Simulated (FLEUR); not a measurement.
# MnAu: a list in the functional, part 4 of 4

Two starts of MnAu are run at each set of the functional. What moves?

FLEUR MaX-R8.1; several functionals; all-electron FLAPW, Dirac cores, scalar-relativistic bands.

So far, largest spin moment in the muffin-tin sphere (μB): step 2 (rung 1 (LDA (VWN)), start ferro +, LDA LAPW, FLEUR) 3.84; step 8 (rung 4 (revPBE), start ferro +, revPBE LAPW, FLEUR) 4.00; step 9 (rung 4 (revPBE), start antiferro q=(1/2,1/2,1/2) +-, revPBE LAPW, FLEUR) 4.04; step 10 (rung 5 (Wu-Cohen GGA), start ferro +, Wu-Cohen LAPW, FLEUR) 3.96; step 11 (rung 5 (Wu-Cohen GGA), start antiferro q=(1/2,1/2,1/2) +-, Wu-Cohen LAPW, FLEUR) 3.99.

### Step 12. Set 6 (PW91), start ferro +

Level of this step: PW91; all-electron FLAPW, Dirac cores, scalar-relativistic bands (FLEUR).

The k list default-1 (kpts.xml, not shown) is a Γ-centred 8×8×8 mesh.

inp.xml reads:

```
<?xml version="1.0" encoding="UTF-8" standalone="no"?>
<fleurInput fleurInputVersion="0.39">
   <comment>
      MnAu
   </comment>
   <calculationSetup>
      <cutoffs Kmax="3.6" Gmax="10.8" GmaxXC="10.8" numbands="0"/>
      <scfLoop itmax="90" minDistance="0.00002" maxIterBroyd="15" imix="Anderson" alpha="0.05" precondParam="0.0" spinf="2.0" sdNocoIR="T"/>
      <coreElectrons ctail="T" frcor="F" kcrel="1" coretail_lmax="0"/>
      <xcFunctional name="pw91" relativisticCorrections="F"/>
      <magnetism jspins="2"/>
      <soc l_soc="F" theta="0.0" phi="0.0" spav="F"/>
      <expertModes spex="0" secvar="F"/>
      <geometryOptimization l_f="F" forcealpha="1.0" forcemix="BFGS" epsdisp="0.00001" epsforce="0.00001"/>
      <ldaU l_linMix="F" mixParam="0.05" spinf="1.0"/>
   </calculationSetup>
   <cell>
      <bzIntegration valenceElectrons="32.0" mode="hist" fermiSmearingEnergy="0.00073499">
         <kPointListSelection listName="default-1"/>
         <xi:include xmlns:xi="http://www.w3.org/2001/XInclude" href="kpts.xml"> </xi:include>
      </bzIntegration>
      <xi:include xmlns:xi="http://www.w3.org/2001/XInclude" href="sym.xml"> </xi:include>
      <bulkLattice scale="1.0">
         <bravaisMatrix>
            <row-1>    6.0617842262754751     0.0000000000000000     0.0000000000000000</row-1>
            <row-2>    0.0000000000000000     6.0617842262754751     0.0000000000000000</row-2>
            <row-3>    0.0000000000000000     0.0000000000000000     6.0617842262754751</row-3>
         </bravaisMatrix>
      </bulkLattice>
   </cell>
   <atomSpecies>
      <species name="Manganese 3.501" element="Mn" atomicNumber="25">
         <mtSphere radius="2.56" gridPoints="847" logIncrement="0.014"/>
         <atomicCutoffs lmax="10" lnonsphr="8"/>
         <electronConfig flipSpins="F">
            <coreConfig>(1s1/2) (2s1/2) (2p1/2) (2p3/2)</coreConfig>
            <valenceConfig>(3s1/2) (3p1/2) (3p3/2) (4s1/2) (3d3/2) (3d5/2)</valenceConfig>
            <stateOccupation state="(3d3/2)" spinUp="1.2505" spinDown="0.7495"/>
            <stateOccupation state="(3d5/2)" spinUp="3.0" spinDown="0.0"/>
         </electronConfig>
         <energyParameters s="4" p="4" d="3" f="4"/>
         <lo type="SCLO" l="0" n="3" eDeriv="0"/>
         <lo type="SCLO" l="1" n="3" eDeriv="0"/>
      </species>
      <species name="Gold (Au)" element="Au" atomicNumber="79">
         <mtSphere radius="2.56" gridPoints="847" logIncrement="0.016"/>
         <atomicCutoffs lmax="10" lnonsphr="8"/>
         <electronConfig flipSpins="F">
            <coreConfig>(1s1/2) (2s1/2) (2p1/2) (2p3/2) (3s1/2) (3p1/2) (3p3/2) (4s1/2) (3d3/2) (3d5/2) (4p1/2) (4p3/2) (5s1/2) (4d3/2) (4d5/2) (4f5/2) (4f7/2)</coreConfig>
            <valenceConfig>(5p1/2) (5p3/2) (6s1/2) (5d3/2) (5d5/2)</valenceConfig>
            <stateOccupation state="(6s1/2)" spinUp="0.500000" spinDown="0.500000"/>
         </electronConfig>
         <energyParameters s="6" p="6" d="5" f="5"/>
         <lo type="SCLO" l="1" n="5" eDeriv="0"/>
      </species>
   </atomSpecies>
   <atomGroups>
      <atomGroup species="Manganese 3.501">
         <relPos label="                   1">1.000/2.000 1.000/2.000 1.000/2.000</relPos>
         <force calculate="T" relaxXYZ="TTT"/>
      </atomGroup>
      <atomGroup species="Gold (Au)">
         <relPos label="                   2">.0000000000 .0000000000 .0000000000</relPos>
         <force calculate="T" relaxXYZ="TTT"/>
      </atomGroup>
   </atomGroups>
   <output dos="F" band="F" slice="F">
      <bandDOS minEnergy="-.5*Htr" maxEnergy="0.5*Htr" sigma="0.015" storeEVData="T"/>
      <plotting iplot="0" polar="F">
         <plot TwoD="T" vec1="  1.0  0.0  0.0" vec2="  0.0  1.0  0.0" vec3="  0.0  0.0  1.0" zero="  0.0  0.0  0.0" file="plot"/>
      </plotting>
      <moessbauerParams electricFieldGradient="F" isomerShift="F" coreHyperfine="F" valenceHyperfine="F"/>
   </output>
</fleurInput>
```

crystal.txt reads:

```
MnAu
&input film=F cartesian=F /
3.20775807000  0.00000000000  0.00000000000
0.00000000000  3.20775807000  0.00000000000
0.00000000000  0.00000000000  3.20775807000
1.8897261246
1.0 1.0 1.0

2
25 0.50000000000  0.50000000000  0.50000000000 : 3.501
79 0.00000000000  0.00000000000  0.00000000000

&kpt div1=8 div2=8 div3=8 gamma=T /
```

Launch:

```console
$ OMP_NUM_THREADS=1 inpgen -f crystal.txt > inpgen.log  # inp.xml is then edited as shown
$ OMP_NUM_THREADS=1 mpirun -n 4 fleur_MPI > fleur.log
```

The program printed:

```text
[banner, memory and clock lines left out]
Welcome to FLEUR        (www.flapw.de)
      MaX-Release 8.1          (www.max-centre.eu)

 ========== k-point set info ==========
 Selected k-point list: default-1
 k-point list type: mesh
 0 x 0 x 0
 Number of k points: 36

 [... set-up left out ...]
 Iteration:     1   Distance:      24.36312867 me/bohr^3
 [... lines of the core solver left out ...]
 Iteration:     2   Distance:      15.64499736 me/bohr^3
 [... lines of the core solver left out ...]
[... rest left out ...]

--- out.xml (last complete iteration) ---
[...]
<sumOfEigenvalues value="   -12388.8360998653">
               <coreElectrons value="-12368.0771917256"/>
               <valenceElectrons value="-20.7589081397"/>
            </sumOfEigenvalues>
         [... left out ...]
            <freeEnergy value="-20208.7117566230"/>
            <extrapolationTo0K value="-20208.7117136274"/>
         </totalEnergy>
         <densityConvergence units="me/bohr^3">
            <chargeDensity spin="1" distance="0.0000040497"/>
            <chargeDensity spin="2" distance="0.0000095981"/>
            <overallChargeDensity distance="0.0000095271"/>
            <spinDensity distance="0.0000112375"/>
         </densityConvergence>
      </iteration>
```

The job ended after 17 s (4 MPI ranks of Arm Neoverse V2, shared host; peak memory 0.23 GiB; 68 s of CPU time).

This step gave:

```
free energy                                                       : -549907.0611 eV
program's band gap on this mesh (in a metal only a level spacing) : 0.006020 eV
magnetization                                                     : 4.084 μB
final state                                                       : ferromagnetic
largest moment                                                    : 3.975 μB
```

The largest moment moves by +0.02 μB from set 5, at 1.1 times its CPU time.

### Step 13. Set 6 (PW91), start antiferro q=(1/2,1/2,1/2) +-

The k list default-1 (kpts.xml, not shown) is a Γ-centred 4×8×8 mesh.

Changes to inp.xml since step 12:

```diff
@@ -17,3 +17,3 @@
    <cell>
-      <bzIntegration valenceElectrons="32.0" mode="hist" fermiSmearingEnergy="0.00073499">
+      <bzIntegration valenceElectrons="64.0" mode="hist" fermiSmearingEnergy="0.00073499">
          <kPointListSelection listName="default-1"/>
@@ -24,5 +24,5 @@
          <bravaisMatrix>
-            <row-1>    6.0617842262754751     0.0000000000000000     0.0000000000000000</row-1>
-            <row-2>    0.0000000000000000     6.0617842262754751     0.0000000000000000</row-2>
-            <row-3>    0.0000000000000000     0.0000000000000000     6.0617842262754751</row-3>
+            <row-1>   12.1235684525509502     0.0000000000000000     0.0000000000000000</row-1>
+            <row-2>    6.0617842262754751     6.0617842262754751     0.0000000000000000</row-2>
+            <row-3>    6.0617842262754751     0.0000000000000000     6.0617842262754751</row-3>
          </bravaisMatrix>
@@ -39,2 +39,15 @@
             <stateOccupation state="(3d5/2)" spinUp="3.0" spinDown="0.0"/>
+         </electronConfig>
+         <energyParameters s="4" p="4" d="3" f="4"/>
+         <lo type="SCLO" l="0" n="3" eDeriv="0"/>
+         <lo type="SCLO" l="1" n="3" eDeriv="0"/>
+      </species>
+      <species name="Manganese -3.501" element="Mn" atomicNumber="25">
+         <mtSphere radius="2.56" gridPoints="847" logIncrement="0.014"/>
+         <atomicCutoffs lmax="10" lnonsphr="8"/>
+         <electronConfig flipSpins="F">
+            <coreConfig>(1s1/2) (2s1/2) (2p1/2) (2p3/2)</coreConfig>
+            <valenceConfig>(3s1/2) (3p1/2) (3p3/2) (4s1/2) (3d3/2) (3d5/2)</valenceConfig>
+            <stateOccupation state="(3d3/2)" spinUp="0.7495" spinDown="1.2505"/>
+            <stateOccupation state="(3d5/2)" spinUp="0.0" spinDown="3.0"/>
          </electronConfig>
@@ -61,4 +74,9 @@
       </atomGroup>
+      <atomGroup species="Manganese -3.501">
+         <relPos label="                   2">.0000000000 1.000/2.000 1.000/2.000</relPos>
+         <force calculate="T" relaxXYZ="TTT"/>
+      </atomGroup>
       <atomGroup species="Gold (Au)">
-         <relPos label="                   2">.0000000000 .0000000000 .0000000000</relPos>
+         <relPos label="                   3">-1.000/4.000 .0000000000 .0000000000</relPos>
+         <relPos label="                   4">1.000/4.000 .0000000000 .0000000000</relPos>
          <force calculate="T" relaxXYZ="TTT"/>
```

crystal.txt reads:

```
MnAu
&input film=F cartesian=F /
6.41551614000  0.00000000000  0.00000000000
3.20775807000  3.20775807000  0.00000000000
3.20775807000  0.00000000000  3.20775807000
1.8897261246
1.0 1.0 1.0

4
25 0.75000000000  0.50000000000  0.50000000000 : 3.501
25 0.25000000000  0.50000000000  0.50000000000 : -3.501
79 0.00000000000  0.00000000000  0.00000000000
79 0.50000000000  0.00000000000  0.00000000000

&kpt div1=4 div2=8 div3=8 gamma=T /
```

The program printed:

```text
[banner, memory and clock lines left out]
Welcome to FLEUR        (www.flapw.de)
      MaX-Release 8.1          (www.max-centre.eu)

 ========== k-point set info ==========
 Selected k-point list: default-1
 k-point list type: mesh
 0 x 0 x 0
 Number of k points: 40

 [... set-up left out ...]
 Iteration:     1   Distance:      24.19400172 me/bohr^3
 [... lines of the core solver left out ...]
 Iteration:     2   Distance:      15.90710610 me/bohr^3
 [... lines of the core solver left out ...]
 Iteration:     3   Distance:       9.26996912 me/bohr^3
[...]
<sumOfEigenvalues value="   -24777.9916887791">
               <coreElectrons value="-24736.3790815391"/>
               <valenceElectrons value="-41.6126072400"/>
            </sumOfEigenvalues>
         [... left out ...]
            <freeEnergy value="-40417.4301602871"/>
            <extrapolationTo0K value="-40417.4300425800"/>
         </totalEnergy>
         <densityConvergence units="me/bohr^3">
            <chargeDensity spin="1" distance="0.0000040999"/>
            <chargeDensity spin="2" distance="0.0000041022"/>
            <overallChargeDensity distance="0.0000042932"/>
            <spinDensity distance="0.0000069888"/>
         </densityConvergence>
      </iteration>
```

The job ended after 54 s (4 MPI ranks; peak memory 0.31 GiB; 3.6 min of CPU time).

This step gave:

```
free energy                                                       : -1099814.3032 eV
program's band gap on this mesh (in a metal only a level spacing) : 0 eV
magnetization                                                     : 0 μB
final state                                                       : antiferromagnetic
largest moment                                                    : 3.999 μB
```

This start lies -90.4 meV a seeded atom from the first, a change of +4.2 meV since set 5; its largest moment is 4.00 μB.

### Step 14. The sets together

List, by row:

```
set    functional  state from the first start  state from the second start  second less first (meV a seeded atom)  moment, first (μB)  moment, second (μB)  CPU time (s), all starts
   1     LDA (VWN)               ferromagnetic            antiferromagnetic                                  -90.3               3.836                3.891                     236.4
   2           PBE               ferromagnetic            antiferromagnetic                                 -90.18               3.965                4.003                     271.3
   3        PBEsol               ferromagnetic            antiferromagnetic                                 -93.31               3.953                3.989                     256.1
   4        revPBE               ferromagnetic            antiferromagnetic                                 -89.73               4.001                 4.04                     253.6
   5  Wu-Cohen GGA               ferromagnetic            antiferromagnetic                                 -94.62               3.956                3.987                     267.6
   6          PW91               ferromagnetic            antiferromagnetic                                 -90.44               3.975                3.999                       284
```

### Step 15. What came out

```json
{"range of the moment in the table, second start": "3.89 to 4.04 μB", "range of CPU time": "3.9 min to 4.7 min", "range of the energy difference": "-94.6 to -89.7 meV a seeded atom"}
```

For the second start the functionals give moments from 3.89 to 4.04 μB and energy differences from -94.6 to -89.7 meV a seeded atom, so the choice is one of physics, not of convergence; all use the same cell, so differences in their own lattice constants don't enter. The second start ends lower on every set. Differences are of free energies, so a wide smearing enters them.

[Logs and program files are shortened in this print: banners, set-up blocks, solver, clock and traceback lines can be left out without a mark of their own.]

[Logs are printed without paths, hosts, clocks, repeated set-up lines and the standing remarks that a program may print on its own settings, such as how far it seeks lower states.]

[Hosts, paths, dates, database ids (printed as entryN), source tags and the programs' standing remarks are cut or masked in the printed files.]

[Where a cell is said to come from a database of computed structures, the database is the Materials Project.]
